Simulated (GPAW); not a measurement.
Planning a run of GPAW 26.7.0 on CsSnBr3 (Pm-3m). The input:

```python
import json
import numpy as np
from gpaw.mpi import world
from ase import Atoms
from gpaw import GPAW, PW, FermiDirac

atoms = Atoms(['Cs', 'Sn', 'Br', 'Br', 'Br'],
    cell=[[5.8390056100, 0.0000000000, 0.0000000000],
      [0.0000000000, 5.8390056100, 0.0000000000],
      [0.0000000000, 0.0000000000, 5.8390056100]],
    scaled_positions=[[0.0000000000, 0.0000000000, 0.0000000000],
      [0.5000000000, 0.5000000000, 0.5000000000],
      [0.5000000000, 0.0000000000, 0.5000000000],
      [0.5000000000, 0.5000000000, 0.0000000000],
      [0.0000000000, 0.5000000000, 0.5000000000]],
    pbc=(True, True, True))
calc = GPAW(mode=PW(450),
    xc='PBE',
    kpts={'size': (4, 4, 4), 'gamma': True},
    occupations=FermiDirac(0.001),
    nbands=-8,
    convergence={'density': 1e-6, 'bands': -3},
    maxiter=100,
    txt='gs.txt')
atoms.calc = calc
res = {'energy': atoms.get_potential_energy()}
kpts = calc.get_ibz_k_points()
res['kpts'] = kpts
res['eigenvalues'] = [calc.get_eigenvalues(kpt=k) for k in range(len(kpts))]
res['n_electrons'] = calc.get_number_of_electrons()
calc.write('gs.gpw')

if world.rank == 0:
    with open('result.json', 'w') as f:
        json.dump(res, f, default=lambda x: x.tolist())
```

```sh
mpirun -n 4 gpaw python run.py
```

Q: Estimate wall time and host memory on 4 MPI ranks of Arm Neoverse V1, shared host.

It took 16 s; on shared hardware allow 8.2 s to 33 s. Peak host memory was 0.72 GiB.

[Paths, hosts, dates, memory and timing lines, banners, echoed tables and standing remarks are left out of the program output.]

[Logs are printed without paths, hosts, clocks, repeated set-up lines and the standing remarks that a program may print on its own settings, such as how far it seeks lower states.]

[Runs of the session that timed out or met a known fault of the program may be left out.]

[Hosts, paths, dates, database ids (printed as entryN), source tags and the programs' standing remarks are cut or masked in the printed files.]
